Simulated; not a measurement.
# Lattice dynamics of ZnSe (Stilleite, F-43m), part 2 of 2

Aim: the vibrations of ZnSe (Stilleite, F-43m), their spectra, and whether the structure is stable.

DFT PBE, scalar-relativistic, plane waves, PAW.

So far. Step 3 (Tight relaxation): The forces vanish by symmetry and the pressure is 0.007 GPa, within the tolerances set. The cell now holds 23.55 Å³/atom. The relaxed cell has a = 5.733 Å (conventional setting).

## Step 4: Modes at Γ

The zone centre is the only wavevector solved here; it holds the modes that light can see, as far as symmetry allows. The response to a homogeneous field gives the Born charges and the dielectric tensor.

The input, input.yaml:

```yaml
crystal:
  lattice:
    - [0.0, 2.8663043474, 2.8663043474]
    - [2.8663043474, 0.0, 2.8663043474]
    - [2.8663043474, 2.8663043474, 0.0]
  atoms:
    - { symbol: Zn, position: [0.0, 0.0, 0.0] }
    - { symbol: Se, position: [0.25, 0.25, 0.25] }
kpoints:
  mp_grid: { grid: [8, 8, 8] }
hamiltonian:
  xc: pbe
scf:
  occupations: { method: fixed }
output:
  eigenvalues: true
phonons:
  method: dfpt
  dielectric: true
  rigid_motions: translations
```

Run with:

```sh
$ dft run input.yaml --threads 8 --pin off --max-ram 15360MiB --backend cpu --events-out ev --progress --plain --runs-dir out
```

Numbers of over 12 decimals in the logs are rounded to 6 here.

The program printed:

```text
[...]
Crystal: 2 atoms, lattice volume = 47.097 Å³
Basis set: ecut = 420 eV, 941 PW (Γ), exchange–correlation on 60×60×60 points (8 copies of the dense FFT grid, shifted against one another)
Bands: 18, of which v1, the nominal top of the filled ones, is band 14 counted from 1 (13 counted from 0)
Symmetry: 24 space group operations
k-points: 95 of 512 (irreducible under 4 space group operations, time reversal used)
[...]
SCF iter   1: F=—  HF=-8789.536584 eV  |F-HF|=—  |Δ(HF+E_count)|=         —  Δρ=7.96e-4  dr2=5.02e-4  ethr=1.77e-3  ⟨swp⟩=5.0  Hψ=7765  notcnv=0  defer=178
[...]
SCF iter   7: F=-8789.536356 eV  HF=-8789.536356 eV  |F-HF|=9.09e-11  |Δ(HF+E_count)|=   3.63e-9  Δρ=4.64e-7  dr2=7.73e-11  ethr=1.00e-12  ⟨swp⟩=6.9  Hψ=10665  notcnv=0
SCF 1 converged in 7 iterations: F = -8789.536356 eV  dr2 = 7.73e-11
[...]
DFPT response loops at Γ: preconditioner auto → none (the input reference at scf.mixing.eps_inf says where Resta's filter doesn't serve); β = 0.50; Broyden in place of MSR1
── the response to a field inside a basis, on 10×10×10 k-points: an SCF that follows is theirs, and a resumed run solves both again ──
Bands: 15, of which v1, the nominal top of the filled ones, is band 14 counted from 1 (13 counted from 0)
k-points: 110
[...]
Eigensolver: Dense (110 Hₖ)
SCF iter   1: F=—  HF=-8789.535612 eV  |F-HF|=—  |Δ(HF+E_count)|=         —  Δρ=1.65e-4  dr2=5.78e-6  ethr=1.00e-1
[...]
SCF iter   4: F=-8789.535610 eV  HF=-8789.535610 eV  |F-HF|=6.19e-8  |Δ(HF+E_count)|=   1.64e-6  Δρ=1.66e-5  dr2=7.98e-8  ethr=6.98e-9
SCF 1 converged in 4 iterations: F = -8789.535610 eV  dr2 = 7.98e-8
[...]
WARN: field response: ε∞ stands inside a basis, on 10×10×10 points; the force constants stand on the 8×8×8 k-mesh, whose period is 10.57 times the interband length at k = (0.0000, 0.0000, 0.0000), direct gap 1.153 eV, under 14: take them and everything formed from them as unconverged, and compare with a denser kpoints.mp_grid
SCF converged after 7 iterations
Free energy (F): -8789.536356 eV
[...]
Internal energy: -8789.536356 eV  (E = F + TS)
E sigma→0 (E₀):  -8789.536356 eV
Fermi energy:    6.318059 eV
[...]
--- Band table (eV; the first three rows and the last of 95) ---
  k-point 0: bands = [... 10 lower, 0.2367, 6.3181, 6.3181, 6.3181, 7.4709, 12.1373, 12.1373, 12.1373]
  k-point 1: bands = [... 10 lower, 0.2355, 5.0227, 6.1757, 6.1757, 8.4658, 12.0532, 12.3795, 12.3795]
  k-point 2: bands = [... 10 lower, 0.2369, 3.3599, 5.8697, 5.8697, 8.9759, 12.7470, 12.7470, 12.7871]
  k-point 94: bands = [... 10 lower, 0.5101, 1.7995, 3.6955, 3.8133, 11.7117, 11.8014, 13.2110, 14.0344]
--- Phonons (Γ-DFPT): 2 representative perturbations + reference, on 95 of 512 k-points (Σ response iterations 7) ---
  k mesh reduced under 4 symmetry operations, with k and −k counted as one. Each operation leaves every solved perturbation unchanged. A smaller set is not considered because the run solves the response to a homogeneous field
  ASR residual: 1.541e-4 → 0.000e0 eV/Å²; symmetrization residual: 4.071e-6 eV/Å²
  ASR residual per site (eV/Å²): 1.30e-4 1.54e-4
  Γ frequencies (cm⁻¹): 0.00 0.00 0.00 194.56 194.56 194.56
  ε∞ (high-frequency dielectric tensor):
        7.374052     0.000000     0.000000
        0.000000     7.374052     0.000000
        0.000000     0.000000     7.374052
  ε⁰ (static dielectric tensor: ions relaxed, cell fixed):
       10.796675     0.000000     0.000000
        0.000000    10.796675     0.000000
        0.000000     0.000000    10.796675
  ε⁰ − ε∞ (ionic part):
        3.422623     0.000000     0.000000
        0.000000     3.422623     0.000000
        0.000000     0.000000     3.422623
  softest optical mode at Γ: 194.56 cm⁻¹; the repairs (sum rule, projections) moved no ω² at Γ by more than (0.80 cm⁻¹)²
  Born effective charges Z* (e; rows j = field, columns β = displacement):
    site 0:
         2.10609    0.00000    0.00000
         0.00000    2.10609    0.00000
        -0.00000    0.00000    2.10609
    site 1:
        -2.10609   -0.00000   -0.00000
        -0.00000   -2.10609   -0.00000
         0.00000   -0.00000   -2.10609
  Z* charge neutrality: 4.957e-5 e pre-enforcement
  solved inside a basis spanned on kpoints, on 10×10×10 k-points transformed towards the longest dipole: ε∞ is read to err by 2.0e-2, Z* by 1.6e-2 e (field_mesh: kpoints solves on kpoints); Z* is corrected for what the basis lacks
  optical modes at Γ without the LO–TO term, one row a degenerate level:
      ω (cm⁻¹)  modes    IR ((D/Å)²/amu)
        194.56      3             8.5831
  optical modes at Γ + LO–TO along q̂ = [1.0000, 0.0000, 0.0000]:
      ω (cm⁻¹)  modes    IR ((D/Å)²/amu)
        194.56      2             5.7221
        235.43      1             2.8610
  optical modes at Γ + LO–TO along q̂ = [0.0000, 1.0000, 0.0000]:
      ω (cm⁻¹)  modes    IR ((D/Å)²/amu)
        194.56      2             5.7221
        235.43      1             2.8610
  optical modes at Γ + LO–TO along q̂ = [0.0000, 0.0000, 1.0000]:
      ω (cm⁻¹)  modes    IR ((D/Å)²/amu)
        194.56      2             5.7221
        235.43      1             2.8610
```

It took 12 s on 8 threads of Arm Neoverse V2, shared host; peak memory 0.8 GiB.

Numbers from this step:

```yaml
sum_rule_residual_before_enforcement: 1.54e-4 eV/Å²
miss_of_the_charge_sum_rule: 4.96e-5 e
estimated_error_of_the_dielectric_tensor: 0.01971
estimated_error_of_the_born_charges: 0.01643 e
point_group: -43m
highest_optical_mode_at_the_zone_centre_no_lo_to_term: 194.6 cm⁻¹
lowest_optical_zone_centre_mode: 194.6 cm⁻¹
mean_high_frequency_dielectric_constant: 7.374
largest_born_charge_third_of_the_trace: 2.106 e
mean_static_dielectric_constant: 10.80
top_of_the_zone_centre_spectrum_with_the_field: 235.4 cm⁻¹
```

Without the LO-TO term. Patterns of degenerate modes are one choice out of their space. The modes at Γ (shares of kinetic energy by element, %):

```csv
mode,frequency (cm⁻¹),symmetry,Zn %,Se %
1,0.0,acoustic,45,55
2,0.0,acoustic,45,55
3,0.0,acoustic,45,55
4,194.6,T2,55,45
5,194.6,T2,55,45
6,194.6,T2,55,45
```

Displacements in mode 6 (194.6 cm⁻¹), the largest set to 1:
```
Zn1  0.00 -0.09  1.00
Se2  0.00  0.07 -0.83
```

Optical modes at the zone centre, without and with the macroscopic field of the longitudinal modes; each column is sorted by frequency, so a row need not hold one and the same mode. Modes with and without the field, by row:

| rank among optical modes | no field (cm⁻¹) | q along (1, 0, 0) (cm⁻¹) |
| --- | --- | --- |
| 1 | 194.6 | 194.6 |
| 2 | 194.6 | 194.6 |
| 3 | 194.6 | 235.4 |

Born charge (rows field, columns displacement) (e), principal values of the symmetric part by kind of site:

| atom | atoms with these values | low | middle | high | mean |
| --- | --- | --- | --- | --- | --- |
| Zn1 | 1 | 2.11 | 2.11 | 2.11 | 2.11 |
| Se2 | 1 | -2.11 | -2.11 | -2.11 | -2.11 |

In full for Zn1:

```
2.11 0.00 0.00
0.00 2.11 0.00
0.00 0.00 2.11
```

High-frequency dielectric tensor:

```
7.37 0.00 0.00
0.00 7.37 0.00
0.00 0.00 7.37
```

Static dielectric tensor (ions relaxed, fixed cell):

```
10.80  0.00  0.00
 0.00 10.80  0.00
 0.00  0.00 10.80
```

Transverse modes. Infrared lines, with heights relative to the strongest:

```csv
position (cm⁻¹),label,relative intensity
195,T2,100
```

Before it was imposed, the acoustic sum rule was missed by 1.5e-4 eV/Å² and the charge sum rule by 5.0e-5 e. Small misses are needed for a sound result but don't prove that mesh and cutoff are converged. The lowest optical mode is real, 195 cm⁻¹.

The log warns of the k mesh: “the force constants stand on the 8×8×8 k-mesh, whose period is 10.57 times the interband length at k = (0.0000, 0.0000, 0.0000), direct gap 1.153 eV, under 14: take them and everything formed from them as unconverged”.

## Step 5: Summary of results

* space group after relaxation (within 0.01 Å): F-43m
* volume per atom: 23.5 Å³
* gap on the k-mesh: 1.15 eV
* highest optical mode at the zone centre (no LO-TO term): 195 cm⁻¹
* top of the zone-centre spectrum with the field: 235 cm⁻¹
* lowest optical zone-centre mode: 195 cm⁻¹
* mean high-frequency dielectric constant: 7.37
* mean static dielectric constant: 10.8
* largest Born charge (third of the trace): 2.11 e
* imaginary modes at Γ (the only wavevector solved): none

What this shows: The structure is stable against zone-centre distortions, since no mode there is imaginary; other wavevectors were not solved, so zone-boundary instabilities are untested. Without the field, the optical modes at Γ form one degenerate level at 195 cm⁻¹. No dispersion was computed. With the macroscopic field of the longitudinal modes the top of the zone-centre spectrum lies at 235 cm⁻¹, against 195 cm⁻¹ without it. Lattice motion raises the mean dielectric constant from 7.374 to 10.80. The strongest infrared line is at 195 cm⁻¹. With the field response the log warns that the k mesh is coarse for the force constants too, so the frequencies may not be converged. These are harmonic frequencies at zero temperature: anharmonic shifts, linewidths and thermal expansion are left out.

[Logs are printed without paths, hosts, clocks, repeated set-up lines and the standing remarks that a program may print on its own settings, such as how far it seeks lower states.]

[Hosts, paths, dates, database ids (printed as entryN), source tags and the programs' standing remarks are cut or masked in the printed files.]
